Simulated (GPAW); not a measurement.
# Ca3GeO (Pm-3m): the O K absorption edge, part 3 of 3

Aim: the dependence of the O K near-edge features of Ca3GeO (Pm-3m) on volume.

GPAW 26.7.0; X-ray absorption from dipole matrix elements to empty bands, plane-wave PAW LDA.

So far. Step 4 (Spectrum with XCH, O atom 5): The total-energy difference is 535.36 eV. One term is added: -8.83 eV, since the hole is spin-paired here and a spin-polarised one costs that much less in the free atom (computed apart). The photon energy is then 526.53 eV. The functional leaves an error in such absolute values: in the free atom LDA prices this hole 4.1 eV below PBE (computed apart), and PBE is itself good to a few eV.

## (8) Spectrum with XCH, O atom 5

Shorter bonds are expected to push antibonding states and scattering resonances up, and longer ones down; the cell is scaled to test that.

Changed against the first core-hole run: volume scale from 1 to 0.97.

Input file xas.py:

```python
import numpy as np
from ase import Atoms
from ase.parallel import parprint, paropen
from gpaw import GPAW, PW, FermiDirac, Mixer, MixerDif, setup_paths
from gpaw.test import gen
setup_paths.insert(0, '.')
gen('O', name='fch1s', xcname='LDA', corehole=(1, 0, 1), write_xml=True)
from gpaw.mpi import world
world.barrier()

atoms = Atoms('Ge2Ca6O2',
    cell=[[4.68023916, 0, 4.68023916],
     [0, 4.68023916, 4.68023916],
     [-4.68023916, 0, 4.68023916]],
    scaled_positions=[[0, 0, 0],
     [0.5, 0, 0.5],
     [0.5, 0, 0],
     [0, 0, 0.5],
     [0, 0.5, 0],
     [0.5, 0.5, 0.5],
     [0, 0.5, 0.5],
     [0.5, 0.5, 0],
     [0.25, 0.5, 0.75],
     [0.75, 0.5, 0.25]],
    pbc=True)
atoms.calc = calc = GPAW(legacy_gpaw=True, mode=PW(500), xc='LDA', setups={8: 'fch1s'},
    kpts={'size': (4, 4, 4), 'gamma': True}, occupations=FermiDirac(0.1),
    charge=-1, mixer=Mixer(0.1, 5, 50), maxiter=150,
    convergence={'density': 0.0001}, txt='scf.txt')
energy = atoms.get_potential_energy() + calc.get_reference_energy()
ef = calc.get_fermi_level()
out = dict(energy=energy, fermi=ef, forces=atoms.get_forces().tolist())
parprint(f'all-electron energy {energy:.4f} eV, Fermi level {ef:.4f} eV')
ev = np.array([[calc.get_eigenvalues(k, s) for k in range(len(calc.get_ibz_k_points()))] for s in range(calc.get_number_of_spins())])
out['homo'], out['lumo'], out['counts'] = ev[ev < ef].max(), ev[ev > ef].min(), sorted(set((ev < ef).sum((0, 2)).tolist()))
out['filled'] = (ev[:, 0] < ef).sum(1).tolist()

from ase.units import Ha
from gpaw.xas import dipole_matrix_elements
nb = int(calc.get_number_of_electrons() / 2) + 125
top, nb = nb, nb + 8 + nb // 12
nscf = calc.fixed_density(kpts={'size': (5, 5, 5), 'gamma': True}, nbands=nb,
    convergence={'bands': top, 'eigenstates': 1e-5}, maxiter=60, txt='nscf.txt')
cell = atoms.cell.array
ops = [cell.T @ U.T @ np.linalg.inv(cell.T) for U in nscf.wfs.kd.symmetry.op_scc]
E = np.arange(-6, 34, 0.1)
fwhm = np.interp(E, [4, 25], [0.9, 3.5])
Y, X, zero, highest = 0, 0, 1e9, 1e9
for spin in range(nscf.get_number_of_spins()):
    wfs = nscf.wfs
    A = dipole_matrix_elements(wfs.setups[8])
    eps = np.zeros((wfs.kd.nibzkpts, nb))
    d = np.zeros((3, A.shape[1], wfs.kd.nibzkpts, nb), complex)
    for kpt in wfs.kpt_u:
        if kpt.s == spin and 8 in kpt.P_ani:
            eps[kpt.k] = kpt.eps_n * Ha
            d[:, :, kpt.k] = (kpt.weight * wfs.nspins / 2) ** 0.5 * np.inner(A, kpt.P_ani[8])
    world.sum(eps)
    world.sum(d)
    T = np.einsum('amkn,bmkn->abkn', d, d.conj()).real
    T = sum(np.einsum('ai,ijkn,bj->abkn', R, T, R) for R in ops) / len(ops)
    empty = eps > ef
    zero, highest = min(zero, eps[empty].min()), min(highest, eps[:, top - 1].min())
    lines = [(eps, T, empty)] if spin == 0 else lines + [(eps, T, empty)]
for eps, T, empty in lines:
    f = np.einsum('aakn->akn', T).reshape(3, -1)
    x = eps.ravel() - zero
    w = np.interp(x, E, fwhm) / 2.35482
    g = np.exp(-0.5 * ((E[:, None] - x) / w) ** 2) / (w * (2 * np.pi) ** 0.5)
    Y = Y + (f * empty.ravel()) @ g.T
    X = X + (f * ~empty.ravel()) @ g.T
out.update(E=E.round(2).tolist(), xas=Y.tolist(), xes=X.tolist(), zero=zero, valid=highest - zero, nk=len(eps), nb=nb)
for i in range(0, len(E), 10):
    parprint(f'{E[i]:7.2f}', *(f'{v:10.3e}' for v in Y[:, i]))
import json
with paropen('out.json', 'w') as f:
    json.dump(out, f)
```

Started as:

```bash
$ OMP_NUM_THREADS=1 mpirun -n 2 gpaw python xas.py
```

Numbers of over 12 decimals in the logs are rounded to 6 here.

The program printed:

```text
Input parameters:
  charge: -1
  convergence: {density: 0.0001}
  kpts: {gamma: True,
         size: (4, 4, 4)}
  maxiter: 150
  mixer: {backend: pulay,
          beta: 0.1,
          method: separate,
          nmaxold: 5,
          weight: 50}
  mode: {ecut: 500.0,
         name: pw}
  occupations: {fixmagmom: False,
                name: fermi-dirac,
                width: 0.1}
  setups: {8: fch1s}

Initialize ...

[...]
*p    :    -0.067100
*d    :     0.000000
--------------------------------

Diagonalizing with gridspacing h=0.050

state   all-electron     PAW
-------------------------------
2s:      -1.594915    -1.596334
2p:      -1.067100    -1.073375
*d:                   -0.060686
*f:                   -0.013559
-------------------------------
all-electron energy -228406.8271 eV, Fermi level 7.2291 eV
[...]
32.00  4.420e-05  4.420e-05  4.420e-05
  33.00  3.793e-05  3.793e-05  3.793e-05
[key lines of the parts left out:]
Converged after 72 iterations.
Dipole moment: (-0.562674, -0.000000, -0.000000) |e|*Ang
Free energy:    -67.627986
Fermi level: 7.22912
```

Run time: 4.3 min. Hardware: 2 MPI ranks of Arm Neoverse V1, shared host; peak memory 0.43 GiB.

| E (eV) | first run | this run |
| --- | --- | --- |
| -2.0 | 0.00 | 0.00 |
| -1.0 | 0.00 | 0.00 |
| 0.0 | 0.71 | 0.77 |
| 1.0 | 1.90 | 1.86 |
| 2.0 | 1.22 | 1.21 |
| 3.0 | 1.10 | 1.00 |
| 4.0 | 2.89 | 2.92 |
| 5.0 | 1.77 | 1.93 |
| 6.0 | 0.66 | 0.62 |
| 7.0 | 1.17 | 1.18 |
| 8.0 | 0.43 | 0.58 |
| 9.0 | 0.29 | 0.27 |
| 10.0 | 0.46 | 0.43 |
| 11.0 | 0.59 | 0.56 |
| 12.0 | 0.71 | 0.67 |
| 13.0 | 0.90 | 0.82 |
| 14.0 | 1.01 | 1.00 |
| 15.0 | 0.92 | 0.96 |
| 16.0 | 0.78 | 0.83 |
| 17.0 | 0.71 | 0.74 |
| 18.0 | 0.72 | 0.72 |
| 19.0 | 0.81 | 0.77 |
| 20.0 | 0.98 | 0.92 |
| 21.0 | 1.08 | 1.06 |
| 22.0 | 1.07 | 1.09 |
| 23.0 | 1.04 | 1.06 |
| 24.0 | 0.98 | 1.02 |
| 25.0 | 0.90 | 0.94 |
| 26.0 | 0.86 | 0.88 |
| 27.0 | 0.84 | 0.86 |

The scaled spectrum changes by 6 % r.m.s. The highest intensity below 16 eV goes from 3.9 eV (2.90) to 4.0 eV (2.92).

The photon energy of the zero moves by +0.02 eV.

## (9) Supercell without a hole, the energy reference

The cell changes for the next run, so it gets a reference energy of its own.

The cell differs from the one that the last finished run ended in (a 6.619 → 6.818 Å, b 6.619 → 6.818 Å, c 6.619 → 6.818 Å).

Input file scf.py:

```python
import numpy as np
from ase import Atoms
from ase.parallel import parprint, paropen
from gpaw import GPAW, PW, FermiDirac, Mixer, MixerDif, setup_paths
from gpaw.test import gen
setup_paths.insert(0, '.')
gen('O', name='nch1s', xcname='LDA', corehole=(1, 0, 0), write_xml=True)
from gpaw.mpi import world
world.barrier()

atoms = Atoms('Ge2Ca6O2',
    cell=[[4.82072942, 0, 4.82072942],
     [0, 4.82072942, 4.82072942],
     [-4.82072942, 0, 4.82072942]],
    scaled_positions=[[0, 0, 0],
     [0.5, 0, 0.5],
     [0.5, 0, 0],
     [0, 0, 0.5],
     [0, 0.5, 0],
     [0.5, 0.5, 0.5],
     [0, 0.5, 0.5],
     [0.5, 0.5, 0],
     [0.25, 0.5, 0.75],
     [0.75, 0.5, 0.25]],
    pbc=True)
atoms.calc = calc = GPAW(legacy_gpaw=True, mode=PW(500), xc='LDA', setups={8: 'nch1s'},
    kpts={'size': (4, 4, 4), 'gamma': True}, occupations=FermiDirac(0.1),
    charge=0, mixer=Mixer(0.1, 5, 50), maxiter=150,
    convergence={'density': 0.0001}, txt='scf.txt')
energy = atoms.get_potential_energy() + calc.get_reference_energy()
ef = calc.get_fermi_level()
out = dict(energy=energy, fermi=ef, forces=atoms.get_forces().tolist())
parprint(f'all-electron energy {energy:.4f} eV, Fermi level {ef:.4f} eV')
ev = np.array([[calc.get_eigenvalues(k, s) for k in range(len(calc.get_ibz_k_points()))] for s in range(calc.get_number_of_spins())])
out['homo'], out['lumo'], out['counts'] = ev[ev < ef].max(), ev[ev > ef].min(), sorted(set((ev < ef).sum((0, 2)).tolist()))
out['filled'] = (ev[:, 0] < ef).sum(1).tolist()
import json
with paropen('out.json', 'w') as f:
    json.dump(out, f)
```

Started as:

```bash
$ OMP_NUM_THREADS=1 mpirun -n 2 gpaw python scf.py
```

The program printed:

```text
Input parameters:
  convergence: {density: 0.0001}
  kpts: {gamma: True,
         size: (4, 4, 4)}
  maxiter: 150
  mixer: {backend: pulay,
          beta: 0.1,
          method: separate,
          nmaxold: 5,
          weight: 50}
  mode: {ecut: 500.0,
         name: pw}
  occupations: {fixmagmom: False,
                name: fermi-dirac,
                width: 0.1}
  setups: {8: nch1s}

Initialize ...

[...]
2s(2) :    -0.872866     1.079797
*s    :     0.127134
2p(4) :    -0.337925     0.876472
*p    :     0.662075
*d    :     0.000000
--------------------------------

Diagonalizing with gridspacing h=0.050

state   all-electron     PAW
-------------------------------
2s:      -0.872866    -0.873954
2p:      -0.337925    -0.341740
*d:                    0.050276
*f:                    0.077289
-------------------------------
all-electron energy -228941.6329 eV, Fermi level 5.7810 eV
[key lines of the parts left out:]
Converged after 24 iterations.
Dipole moment: (-0.000000, 0.000000, -0.000000) |e|*Ang
Free energy:    -51.711126
Fermi level: 5.78098
```

It took 49 s on 2 MPI ranks; peak memory 0.28 GiB; 97 s of CPU time.

Reference energy: -228941.633 eV with the cores included.

## (10) Spectrum with XCH, O atom 5

Shorter bonds are expected to push antibonding states and scattering resonances up, and longer ones down; the cell is scaled to test that.

Changed against the first core-hole run: volume scale from 1 to 1.06.

Edit xas.py of step 8 so:

```diff
@@ -11,5 +11,5 @@
 atoms = Atoms('Ge2Ca6O2',
-    cell=[[4.68023916, 0, 4.68023916],
-     [0, 4.68023916, 4.68023916],
-     [-4.68023916, 0, 4.68023916]],
+    cell=[[4.82072942, 0, 4.82072942],
+     [0, 4.82072942, 4.82072942],
+     [-4.82072942, 0, 4.82072942]],
     scaled_positions=[[0, 0, 0],
@@ -39,3 +39,3 @@
 from gpaw.xas import dipole_matrix_elements
-nb = int(calc.get_number_of_electrons() / 2) + 125
+nb = int(calc.get_number_of_electrons() / 2) + 136
 top, nb = nb, nb + 8 + nb // 12
```

Started as:

```bash
$ OMP_NUM_THREADS=1 mpirun -n 2 gpaw python xas.py
```

The program printed:

```text
Input parameters:
  charge: -1
  convergence: {density: 0.0001}
  kpts: {gamma: True,
         size: (4, 4, 4)}
  maxiter: 150
  mixer: {backend: pulay,
          beta: 0.1,
          method: separate,
          nmaxold: 5,
          weight: 50}
  mode: {ecut: 500.0,
         name: pw}
  occupations: {fixmagmom: False,
                name: fermi-dirac,
                width: 0.1}
  setups: {8: fch1s}

Initialize ...

[...]
*p    :    -0.067100
*d    :     0.000000
--------------------------------

Diagonalizing with gridspacing h=0.050

state   all-electron     PAW
-------------------------------
2s:      -1.594915    -1.596334
2p:      -1.067100    -1.073375
*d:                   -0.060686
*f:                   -0.013559
-------------------------------
all-electron energy -228406.3320 eV, Fermi level 6.5182 eV
[...]
32.00  3.981e-05  3.981e-05  3.981e-05
  33.00  3.620e-05  3.620e-05  3.620e-05
[key lines of the parts left out:]
Converged after 104 iterations.
Dipole moment: (-0.587157, 0.000000, -0.000000) |e|*Ang
Free energy:    -67.146830
Fermi level: 6.51825
```

Run time: 5.7 min. Hardware: 2 MPI ranks; peak memory 0.46 GiB.

| E (eV) | first run | this run |
| --- | --- | --- |
| -2.0 | 0.00 | 0.00 |
| -1.0 | 0.00 | 0.01 |
| 0.0 | 0.71 | 0.88 |
| 1.0 | 1.90 | 1.89 |
| 2.0 | 1.22 | 1.09 |
| 3.0 | 1.10 | 1.61 |
| 4.0 | 2.89 | 2.63 |
| 5.0 | 1.77 | 1.12 |
| 6.0 | 0.66 | 1.02 |
| 7.0 | 1.17 | 0.80 |
| 8.0 | 0.43 | 0.25 |
| 9.0 | 0.29 | 0.37 |
| 10.0 | 0.46 | 0.53 |
| 11.0 | 0.59 | 0.68 |
| 12.0 | 0.71 | 0.86 |
| 13.0 | 0.90 | 1.02 |
| 14.0 | 1.01 | 0.95 |
| 15.0 | 0.92 | 0.79 |
| 16.0 | 0.78 | 0.70 |
| 17.0 | 0.71 | 0.69 |
| 18.0 | 0.72 | 0.77 |
| 19.0 | 0.81 | 0.95 |
| 20.0 | 0.98 | 1.07 |
| 21.0 | 1.08 | 1.06 |
| 22.0 | 1.07 | 1.02 |
| 23.0 | 1.04 | 0.97 |
| 24.0 | 0.98 | 0.88 |
| 25.0 | 0.90 | 0.84 |
| 26.0 | 0.86 | 0.82 |
| 27.0 | 0.84 | 0.80 |

Against the first run the r.m.s. difference is 18 %. A shift of -0.2 eV leaves 10 %. The highest intensity below 16 eV goes from 3.9 eV (2.90) to 3.7 eV (2.86).

The photon energy of the zero moves by -0.06 eV.

## (11) The volumes side by side

| volume | nearest distance (Å) | shift of the zero (eV) | maximum 1 (eV above own zero) | maximum 2 (eV above own zero) | maximum 3 (eV above own zero) | maximum 4 (eV above own zero) |
| --- | --- | --- | --- | --- | --- | --- |
| 0.94 | 2.316 | +0.04 | 0.9 | 4.2 | 7.4 | 22.3 |
| 0.97 | 2.340 | +0.02 | 0.8 | 4.0 | 7.1 | 21.7 |
| 1 | 2.364 | +0.00 | 0.8 | 3.9 | 6.9 | 21.2 |
| 1.06 | 2.410 | -0.06 | 0.7 | 3.7 | 6.4 | 20.3 |

The curves, each shifted by its zero's change so that they share one photon-energy axis, counted from the zero at V × 1:

| E (eV) | V × 0.94 | V × 0.97 | V × 1 | V × 1.06 |
| --- | --- | --- | --- | --- |
| -2.0 | 0.00 | 0.00 | 0.00 | 0.00 |
| -1.0 | 0.00 | 0.00 | 0.00 | 0.01 |
| 0.0 | 0.47 | 0.72 | 0.71 | 1.02 |
| 1.0 | 1.90 | 1.87 | 1.90 | 1.85 |
| 2.0 | 1.26 | 1.22 | 1.22 | 1.03 |
| 3.0 | 0.78 | 0.97 | 1.10 | 1.76 |
| 4.0 | 2.66 | 2.91 | 2.89 | 2.56 |
| 5.0 | 2.21 | 1.95 | 1.77 | 1.02 |
| 6.0 | 0.89 | 0.63 | 0.66 | 1.07 |
| 7.0 | 0.95 | 1.17 | 1.17 | 0.74 |
| 8.0 | 0.92 | 0.60 | 0.43 | 0.25 |
| 9.0 | 0.32 | 0.27 | 0.29 | 0.39 |
| 10.0 | 0.37 | 0.43 | 0.46 | 0.54 |
| 11.0 | 0.51 | 0.56 | 0.59 | 0.69 |
| 12.0 | 0.61 | 0.66 | 0.71 | 0.87 |
| 13.0 | 0.71 | 0.82 | 0.90 | 1.02 |
| 14.0 | 0.91 | 0.99 | 1.01 | 0.94 |
| 15.0 | 1.00 | 0.97 | 0.92 | 0.79 |
| 16.0 | 0.90 | 0.83 | 0.78 | 0.70 |
| 17.0 | 0.78 | 0.74 | 0.71 | 0.69 |
| 18.0 | 0.73 | 0.72 | 0.72 | 0.78 |
| 19.0 | 0.74 | 0.77 | 0.81 | 0.96 |
| 20.0 | 0.83 | 0.92 | 0.98 | 1.07 |
| 21.0 | 0.99 | 1.06 | 1.08 | 1.05 |
| 22.0 | 1.09 | 1.09 | 1.07 | 1.02 |
| 23.0 | 1.08 | 1.06 | 1.04 | 0.96 |
| 24.0 | 1.05 | 1.02 | 0.98 | 0.88 |
| 25.0 | 1.01 | 0.95 | 0.90 | 0.83 |
| 26.0 | 0.93 | 0.88 | 0.86 | 0.82 |

## (12) What came out

- absorber and edge: O K, atom 5 of the ground-state input (counted from 1)
- surroundings: 6 Ca at 2.36 Å (octahedral, site symmetry m-3m)
- highest intensity below 16 eV: 3.9 eV above the zero, height 2.90
- photon energy of the zero, with the added terms: 526.5 eV (raw 535.4 eV; LDA puts this hole about 4 eV below PBE, itself good to a few eV)

In words: From V × 0.94 to V × 1.06 the nearest distance grows by 0.095 Å and the zero moves by -0.10 eV. Above their own zero, the maxima move from 0.9 to 0.7 eV, from 4.2 to 3.7 eV, from 7.4 to 6.4 eV and from 22.3 to 20.3 eV. The one highest in energy moves most, in the direction that the rule ΔE·R² ≈ constant for scattering resonances gives. The meshes differ between volumes, which adds to the changes. The O K edge of atom 5, with 6 Ca at 2.36 Å (octahedral, site symmetry m-3m), has its highest intensity of the first 16 eV at 3.9 eV above the zero, near 530 eV in photon energy (LDA puts this hole about 4 eV below PBE, itself good to a few eV), 2.9 times the mean level of the first 20 eV (Gaussian full width 0.9 eV up to 4 eV, rising linearly to 3.5 eV at 25 eV). The unit cell's mesh shows no gap over 0.35 eV. That is right for a metallic compound; for a small-gap or correlated insulator it would be the fault of the functional or of the assumed magnetic order, and the hole would be screened too well. The mesh is coarse (0.27 Å⁻¹ between points), so small maxima may be mesh ripples. The structure is a published determination, not relaxed.

[Banner, clock and machine lines of the logs are left out without a mark of their own.]

[Logs are printed without paths, hosts, clocks, repeated set-up lines and the standing remarks that a program may print on its own settings, such as how far it seeks lower states.]

[Hosts, paths, dates, database ids (printed as entryN), source tags and the programs' standing remarks are cut or masked in the printed files.]

[Lists of maxima count a maximum above −3 eV only where it reaches 4 % of the highest in the window and stands out from its surroundings by 2 % of it (1.5 % where it reaches 55 %); shoulders and weaker maxima are passed over, and of the rest the first, up to two pre-edge ones and the few strongest are named.]
